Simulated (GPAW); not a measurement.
# Monolayer T-PtSe2, strain +2 %: surface electronic structure, part 2 of 3

How far below the vacuum do the levels of monolayer T-PtSe2, strain +2 % lie, and where along the normal do they sit? Spin–orbit coupling is left out of the bands unless a step names it.

GPAW 26.7.0; DFT, PBEsol, PAW datasets of GPAW, plane waves, scalar-relativistic.

So far: Starting point; Relaxing the atoms.

## Step 2: Relaxing the atoms (continued)

Step by step:

| step | energy less that of the first step (eV) | largest force (eV/Å) |
| --- | --- | --- |
| 1 | 0.0000 | 0.2893 |
| 2 | -0.0022 | 0.2585 |
| 3 | -0.0058 | 0.1249 |
| 4 | -0.0076 | 0.0207 |

The atoms that moved most (Å):

| atom | dx | dy | dz | length |
| --- | --- | --- | --- | --- |
| Se1 | 0.000 | 0.000 | -0.028 | 0.028 |
| Se3 | 0.000 | 0.000 | 0.028 | 0.028 |

Final coordinates:

```xyz
3
Lattice="3.7985 0.0000 0.0000 -1.8992 3.2896 0.0000 0.0000 0.0000 17.5310" Properties=species:S:1:pos:R:3
Se    0.0000    2.1930   10.0034
Pt    0.0000    0.0000    8.7655
Se    1.8992    1.0965    7.5276
```

This step gave:

```yaml
free_energy: -15.97 eV
fermi_energy: -1.193 eV
gap_on_the_k_mesh: 1.542 eV
ionisation_potential_upper_face: 5.715 eV
upper_vacuum_level_less_the_lowest_empty_level_kohn_sham_affinity: 4.174 eV
ionisation_potential_lower_face: 5.715 eV
```

The relaxation ends 2.5 meV an atom lower, with a reported largest force of 0.021 eV/Å.

## Step 3: Layer-resolved bands, DOS and potential

The main run: bands along the zone's path, the DOS and the planar potential.

File run.py:

```python
import json
import numpy as np
from ase import Atoms
from ase.parallel import paropen
from gpaw import GPAW, PW, FermiDirac, Mixer, MixerDif, setup_paths

setup_paths.insert(0, '.')
atoms = Atoms(['Se', 'Pt', 'Se'],
              cell=[[3.79848, 0.0, 0.0], [-1.89924, 3.28958, 0.0], [0.0, 0.0, 17.531]],
              scaled_positions=[[0.333333, 0.666665, 0.570613], [0.0, 0.0, 0.5], [0.666667, 0.333335, 0.429387]],
              pbc=(True, True, True))
params = dict(mode=PW(420),
              xc='PBEsol',
              kpts={'size': (12, 12, 1), 'gamma': True},
              occupations=FermiDirac(0.02),
              nbands=-8,
              maxiter=200,
              txt='gs.txt',
              mixer=Mixer(0.05, 8, 80))
atoms.calc = calc = GPAW(**params)
atoms.get_potential_energy()
ef = calc.get_fermi_level()
nk, ns = len(calc.get_ibz_k_points()), calc.get_number_of_spins()
out = dict(free=atoms.get_potential_energy(force_consistent=True), ef=ef, nel=calc.get_number_of_electrons(), cell=atoms.cell[:], frac=atoms.get_scaled_positions(wrap=False),
           eig=[[calc.get_eigenvalues(k, s) for k in range(nk)] for s in range(ns)], forces=atoms.get_forces(apply_constraint=False))
out['v'] = calc.get_electrostatic_potential().mean(axis=(0, 1))
out['site_potential'] = calc.get_atomic_electrostatic_potentials()
dos = calc.dos(shift_fermi_level=False)
e = ef + np.arange(-30, 12, 0.05)
out['e'], out['dos'] = e - ef, dos.raw_dos(e, width=0.12)
kpts = [[0.333333, 0.333333, 0.0], [0.316667, 0.316667, 0.0], [0.3, 0.3, 0.0], [0.283333, 0.283333, 0.0], ..., [0.35, 0.3, 0.0]]  # list cut here
bands = calc.fixed_density(kpts=kpts, symmetry='off', txt='bands.txt', convergence={'bands': -2})
out['band_e'] = [[bands.get_eigenvalues(k, s) for k in range(len(kpts))] for s in range(ns)]
bands.write('bands.gpw', mode='all')
with paropen('out.json', 'w') as f:
    json.dump(out, f, default=lambda a: a.tolist())
```

Command:

```
> gpaw-setup -f PBEsol Se > setup.log
> gpaw-setup -f PBEsol Pt > setup.log
> OMP_NUM_THREADS=1 mpirun -n 2 gpaw python run.py > run.log
```

Numbers of over 12 decimals in the logs are rounded to 6 here.

Log:

```text
__  _  _
 | _ |_)|_||  |
 |__||  | ||/\| - 26.7.0

units:  Angstrom and eV
cores:  2
OpenMP: True

Versions:

Paths:
        _gpaw.cpython-312-x86_64-linux-gnu.so

Git-hashes:

OMP_NUM_THREADS: 1

Environment variables:
  GPAW_CPUPY:          False
  GPAW_DEBUG:          False
  GPAW_MPI_BACKEND:    cgpaw
  GPAW_MPI_OPTIONS:    None
  GPAW_NO_C_EXTENSION: False
  GPAW_NO_GPU_MPI:     False
  GPAW_TRACE:          False
  GPAW_USE_GPUS:       False

Input parameters:
  mode=PW(ecut=420.0),
  kpts=MonkhorstPack(size=(12, 12, 1), gamma=True),
  maxiter=200,
  mixer=Pulay(name='pulay', nmaxold=8, beta=0.05, weight=80, sigma=0.015, g_ss=None),
  nbands=-8,
  occupations=Occupations(name='fermi-dirac', width=0.02, fixmagmom=False),
  xc=XC(name='PBEsol')

Diagonalizing LCAO Hamiltonian
Converting LCAO to pw mode

        Se

       Pt
            Se

Atoms  # Å, Bohr magnetons
|   | symbol |        x |        y |         z |    initial magnetic moments |
|---|--------|----------|----------|-----------|-----------------------------|
| 0 |     Se | 0.000002 | 2.193048 | 10.003417 | ( 0.0000,  0.0000,  0.0000) |
| 1 |     Pt | 0.000000 | 0.000000 |  8.765500 | ( 0.0000,  0.0000,  0.0000) |
| 2 |     Se | 1.899238 | 1.096532 |  7.527583 | ( 0.0000,  0.0000,  0.0000) |

Unit cell  # Å
| periodic |         x |        y |         z |   lengths |     angles |
|----------|-----------|----------|-----------|-----------|------------|
|      yes |  3.798480 | 0.000000 |  0.000000 |  3.798480 |  90.000000 |
|      yes | -1.899240 | 3.289580 |  0.000000 |  3.798480 |  90.000000 |
|      yes |  0.000000 | 0.000000 | 17.531000 | 17.531000 | 120.000001 |

Number of symmetries: 2
Symmetry operations  # r_c * U_cc + t_c -> r_c
|   | kind |            matrix            |
|---|------|------------------------------|
| 0 |  E   |  1, 0, 0,  0, 1, 0,  0, 0, 1 |
| 1 |  i   | -1, 0, 0,  0,-1, 0,  0, 0,-1 |

BZ-sampling:
  Number of BZ points: 144
  Number of IBZ points: 74

  Monkhorst-Pack size: [12, 12, 1]
  Monkhorst-Pack shift: [0.041667, 0.041667, 0.0]

K-points  # in reciprocal-cell coordinates
|     |                                coordinates |     weight |
|-----|--------------------------------------------|------------|
|   0 | ( -0.00000000,  -0.00000000,   0.00000000) | 0.00694444 |
|   1 | ( -0.00000000,   0.08333333,   0.00000000) | 0.01388889 |
|   2 | ( -0.00000000,   0.16666667,   0.00000000) | 0.01388889 |
|   3 | ( -0.00000000,   0.25000000,   0.00000000) | 0.01388889 |
|   4 | ( -0.00000000,   0.33333333,   0.00000000) | 0.01388889 |
|   5 | ( -0.00000000,   0.41666667,   0.00000000) | 0.01388889 |
|   6 | ( -0.00000000,   0.50000000,   0.00000000) | 0.00694444 |
|   7 | (  0.08333333,  -0.41666667,   0.00000000) | 0.01388889 |
|   8 | (  0.08333333,  -0.33333333,   0.00000000) | 0.01388889 |
|   9 | (  0.08333333,  -0.25000000,   0.00000000) | 0.01388889 |
| ... |                                            |            |
|  73 | (  0.50000000,   0.50000000,   0.00000000) | 0.00694444 |

Plane wave coefficients: 4309
Cutoff: 420.0 eV

Spin-components: 1 (collinear spins)
Bands:           22
Projectors:      16
Spin-degeneracy: 2
Datatype:        complex128

  Storage: CPU
  Wave functions: 111_563_584 bytes (55_781_792 per core)
  Projectors: 116_634_656 bytes (58_317_328 per core)

Parallelization:
  kpt:    2
  domain: 1
  band:   1

Density:
  Valence electrons: 28.0
  Components: 1
  Grid points: [18 18 84]
  Charge: 0.0  # |e|

Potential:
  Grid points: [18 18 84]

species:
  Se:
    name:    Selenium
    Z:       34.0
    valence: 6
    core:    28
    charge:  0.0  # [|e|]
    compensation charges:
      type: gauss
      rc: 0.27  # [Å]
      lmax: 2
    cutoffs:
      filter: 1.77  # [Å]
      core: 2.67  # [Å]
    projectors
    | kind |    occ | energy [eV] | rcut [Å] |
    |------|--------|-------------|----------|
    |   4s |  2.000 |     -17.281 |    0.847 |
    |   4p |  4.000 |      -6.511 |    1.005 |
    |    s |        |       9.930 |    0.847 |
    |    p |        |      20.700 |    1.005 |
    |    d |        |       0.000 |    0.847 |

    Using partial waves for Se as LCAO basis

  Pt:
    name:    Platinum
    Z:       78.0
    valence: 16
    core:    62
    charge:  0.0  # [|e|]
    compensation charges:
      type: gauss
      rc: 0.41  # [Å]
      lmax: 2
    cutoffs:
      filter: 2.26  # [Å]
      core: 2.26  # [Å]
    projectors
    | kind |    occ | energy [eV] | rcut [Å] |
    |------|--------|-------------|----------|
    |   6s |  1.000 |      -5.666 |    1.307 |
    |   5p |  6.000 |     -56.073 |    1.371 |
    |   6p |  0.000 |      -0.783 |    1.371 |
    |   5d |  9.000 |      -6.179 |    1.307 |
    |    s |        |      21.545 |    1.307 |
    |    d |        |      21.032 |    1.307 |

    Using partial waves for Pt as LCAO basis

Reference energy: -632352.254211  # eV

eigensolver:
  PPCG
  Converge bands: occupied
  niter=2

density mixing:
  Pulay-Mixer
  Linear mixing parameters: 0.05
  Old densities: 8
  Fourier metric: weight=80, sigma=0.015

occupation numbers:
  Fermi-Dirac:
    width: 0.0200  # eV

poisson solver:
  ecut: 3360.0  # eV

xc functional:
  name: PBEsol with 2 nearest neighbor stencil

Initialization done in: 2.804 s

convergence criteria:
- Maximum [total energy] change in last 3 cyles: 0.0005 eV / valence electron
- Maximum integral of absolute [dens]ity change: 0.0001 electrons / valence electron
- Maximum integral of absolute [eigenst]ate change: 4e-08 eV^2 / valence electron
maximum number of iterations: 200

SCF iterations
|iter     |     time |      energy | eigst |  dens |
|---------|----------|-------------|-------|-------|
|iter:   1|          |  -16.991359 | +0.15 |       |
|iter:   2|          |  -16.620524 | -1.54 | -1.10 |
|iter:   3|          |  -16.084029 | -1.22 | -1.17 |
|iter:   4|          |  -16.007544 | -2.47 | -1.42 |
|iter:   5|          |  -15.980906 | -3.05 | -1.64 |
|iter:   6|          |  -15.971436 | -3.06 | -1.99 |
|iter:   7|          |  -15.970977c| -3.61 | -2.55 |
|iter:   8|          |  -15.970826c| -4.21 | -2.72 |
|iter:   9|          |  -15.970801c| -4.78 | -3.28 |
|iter:  10|          |  -15.970822c| -5.33 | -3.51 |
|iter:  11|          |  -15.970826c| -5.55 | -3.75 |
|iter:  12|          |  -15.970827c| -6.21 | -4.50c|
|iter:  13|          |  -15.970828c| -6.29 | -4.45c|
|iter:  14|          |  -15.970828c| -6.83 | -5.12c|
|iter:  15|          |  -15.970828c| -7.33 | -5.25c|
|iter:  16|          |  -15.970828c| -7.48c| -5.31c|

Converged in 16 steps
SCF loop duration: 69.531 s (4.346 s/step)
Energy contributions relative to reference atoms: (reference = -632352.254211)

Energy contributions:
  Kinetic:          -3.415781
  Coulomb:           0.179813
  Zero:             -0.619579
  External:          0.000000
  Xc:              -12.115281
  Entropy:          -0.000000
  Spinorbit:         0.000000
  ----------------------------
  Free energy:     -15.970828
  Extrapolated:    -15.970828

dipole moment: (-6.557811, -11.358462, 0.000133)  # |e|*Ang

Fermi level: -1.540
Eigenvalues  # (at kpt = [-0.000, -0.000, 0.000])
| band index |      eig [eV] | occ [0-2] |
|------------|---------------|-----------|
|          0 |       -55.007 |     2.000 |
|        ... |               |           |
|          6 |        -7.469 |     2.000 |
|          7 |        -7.096 |     2.000 |
|          8 |        -5.063 |     2.000 |
|          9 |        -5.063 |     2.000 |
|         10 |        -3.254 |     2.000 |
|         11 |        -2.683 |     2.000 |
|         12 |        -2.352 |     2.000 |
|         13 |        -2.352 |     2.000 |
|         14 |         0.732 |     0.000 |
|         15 |         0.732 |     0.000 |
|         16 |         2.355 |     0.000 |
|         17 |         3.012 |     0.000 |
|         18 |         3.495 |     0.000 |
|         19 |         3.539 |     0.000 |
|         20 |         4.838 |     0.000 |
|         21 |         5.491 |     0.000 |

Gap: 1.216 eV
Transition (v -> c):
  (s=0, k=14, n=13, [0.08, 0.17, 0.00]) -> (s=0, k=33, n=14, [0.25, -0.25, 0.00])
Direct/indirect transitions are different
Direct gap: 1.315 eV
Transition at: (s=0, k=33, n=13, [0.25, -0.25, 0.00])

Forces  # eV/Ang
|        x |        y |        z |
|----------|----------|----------|
| -0.00002 |  0.00001 |  0.03389 |  # Se   0
|  0.00000 |  0.00000 |  0.00000 |  # Pt   1
|  0.00002 | -0.00001 | -0.03389 |  # Se   2

Force computation time: 0.297  # s

timing:  # [seconds]
  Total:  118.856  # ━━━━━━━━━━━━━━━━━━━━━━━━━━━━━━━━━━━━━━━━━━━━━━━━━━━━━━━━
  Init:     2.392  # ━
  SCF:     69.531  # ━━━━━━━━━━━━━━━━━━━━━━━━━━━━━━━━━
  Forces:   0.298  #

Max RSS: 371.746  # MiB
```

It took 2 min on 2 MPI ranks of Intel Xeon at 2.80GHz (Skylake/Cascade Lake), shared host; 3.9 min of CPU time.

Numbers from this step:

| Property | Result |
| --- | --- |
| Fermi energy | -1.540 eV |
| gap on the k-mesh | 1.216 eV |
| ionisation potential, upper face | 5.671 eV |
| upper vacuum level less the lowest empty level (Kohn–Sham affinity) | 4.484 eV |
| ionisation potential, lower face | 5.671 eV |
| gap on the path | 1.187 eV |

A(k,E), total over k along the path and E. Zero: valence-band maximum.

Ten even steps from '_' (0.02 eV⁻¹) to '@' (4.11 eV⁻¹), each cell a mean:
```
__________________..----::::--::____..------------::________
______________________..::::________________________________
____________________________________________________________
______________________..::..________________________________
________________..--++++==++++----------------====::________
------------::------::______::::________::--------++**++==--
==--------==++==--..__________..--::::--::____________::--==
__________________________________....______________________
____________......______________....________________________
______::------==%%@@@@%%%%%%@@@@@@++==::____________________
::----::__..****::....--==--::..::++**------________..::::::
++==----++**..______::------::..____..++==::----==****++++++
::::--==::____..::--..______..----..__..--****++--........::
======----------..______________..::------==##@@@@##****++==
::....__________::++**********++------------::..::--::..::::
****************++::__________::==--::----------====**##****
____....::::....__________________..--::::--==========::..__
==++++++++++++====----::::::::--====++****==----------==++==
**==--==++******######%%%%%%######**++==..__________..::--**
..::::..____________..........________..----..__..::----::..
____________________________________________::--::..________
____________________________________________________________
```
Columns: k along the path (Å⁻¹) from 0 to 2.61; rows upwards: E (eV) from -7.13 to 5.04.

A(k,E), top over k along the path and E. Zero: valence-band maximum.

Values in eV⁻¹, 12 rows by 16 columns, each cell a mean:
```
0.00 0.00 0.01 0.01 0.03 0.21 0.29 0.27 0.10 0.04 0.13 0.16 0.16 0.11 0.01 0.00
0.01 0.01 0.01 0.01 0.01 0.02 0.04 0.03 0.02 0.01 0.01 0.02 0.02 0.01 0.01 0.01
0.03 0.07 0.05 0.03 0.10 0.20 0.22 0.22 0.13 0.12 0.12 0.19 0.25 0.24 0.10 0.03
0.28 0.23 0.24 0.24 0.15 0.05 0.01 0.02 0.11 0.14 0.16 0.10 0.03 0.05 0.21 0.28
0.01 0.02 0.03 0.11 0.11 0.05 0.03 0.04 0.07 0.10 0.02 0.01 0.01 0.01 0.01 0.01
0.10 0.14 0.16 0.25 0.32 0.37 0.37 0.37 0.36 0.32 0.23 0.13 0.03 0.03 0.07 0.08
0.21 0.21 0.23 0.07 0.05 0.11 0.13 0.12 0.08 0.04 0.15 0.21 0.26 0.26 0.23 0.22
0.11 0.06 0.03 0.05 0.05 0.02 0.02 0.02 0.04 0.07 0.08 0.12 0.12 0.12 0.11 0.12
0.24 0.22 0.18 0.12 0.07 0.02 0.01 0.01 0.04 0.09 0.13 0.14 0.21 0.23 0.24 0.24
0.10 0.11 0.14 0.17 0.17 0.16 0.14 0.15 0.16 0.16 0.13 0.12 0.06 0.06 0.09 0.10
0.06 0.06 0.06 0.05 0.06 0.06 0.06 0.06 0.07 0.07 0.07 0.06 0.04 0.04 0.06 0.06
0.00 0.00 0.00 0.00 0.00 0.00 0.00 0.00 0.00 0.00 0.00 0.01 0.03 0.02 0.01 0.00
```
Columns: k along the path (Å⁻¹) from 0 to 2.61; rows upwards: E (eV) from -7.13 to 5.04.

A(k,E), middle over k along the path and E. Zero: valence-band maximum.

Ten even steps from '_' (0.01 eV⁻¹) to '@' (2.30 eV⁻¹), each cell a mean:
```
______________________________________..............________
____________________________________________________________
____________________________________________________________
____________________________________________________________
____________________............____________......__________
............__......____________________..::::::::::::::....
............::....______________......::..______________....
____________________________________________________________
____________________________________________________________
______........::====--::::::--====::....____________________
..::::..__..----..____..::....__..::--......__________..::..
==--::::----..________......__________--::......::--------==
__....::..______....__________....______::--==--::..________
::--========--::__________________..::::--==##@@@@##**==--::
::....__________..==**######**++--::::------::....::......::
**++++==------====::__________..::::..::::::::::::::==++++**
______........____________________..........::::::::::..____
::----========----::::......::::----======--::::::::::::--::
--::::--====++++****##########****++==--..____________..::--
........____________..........________..::::..____..::::....
____________________________________________..::....________
____________________________________________________________
```
Columns: k along the path (Å⁻¹) from 0 to 2.61; rows upwards: E (eV) from -7.13 to 5.04.

(Continued in part 3 of 3.)

[Logs are printed without paths, hosts, clocks, repeated set-up lines and the standing remarks that a program may print on its own settings, such as how far it seeks lower states.]

[Hosts, paths, dates, database ids (printed as entryN), source tags and the programs' standing remarks are cut or masked in the printed files.]

[Maps of the electrostatic potential energy from the unnamed code leave out the sawtooth potential of an applied field or a dipole correction, so their vacuum need not be flat; work functions include it.]
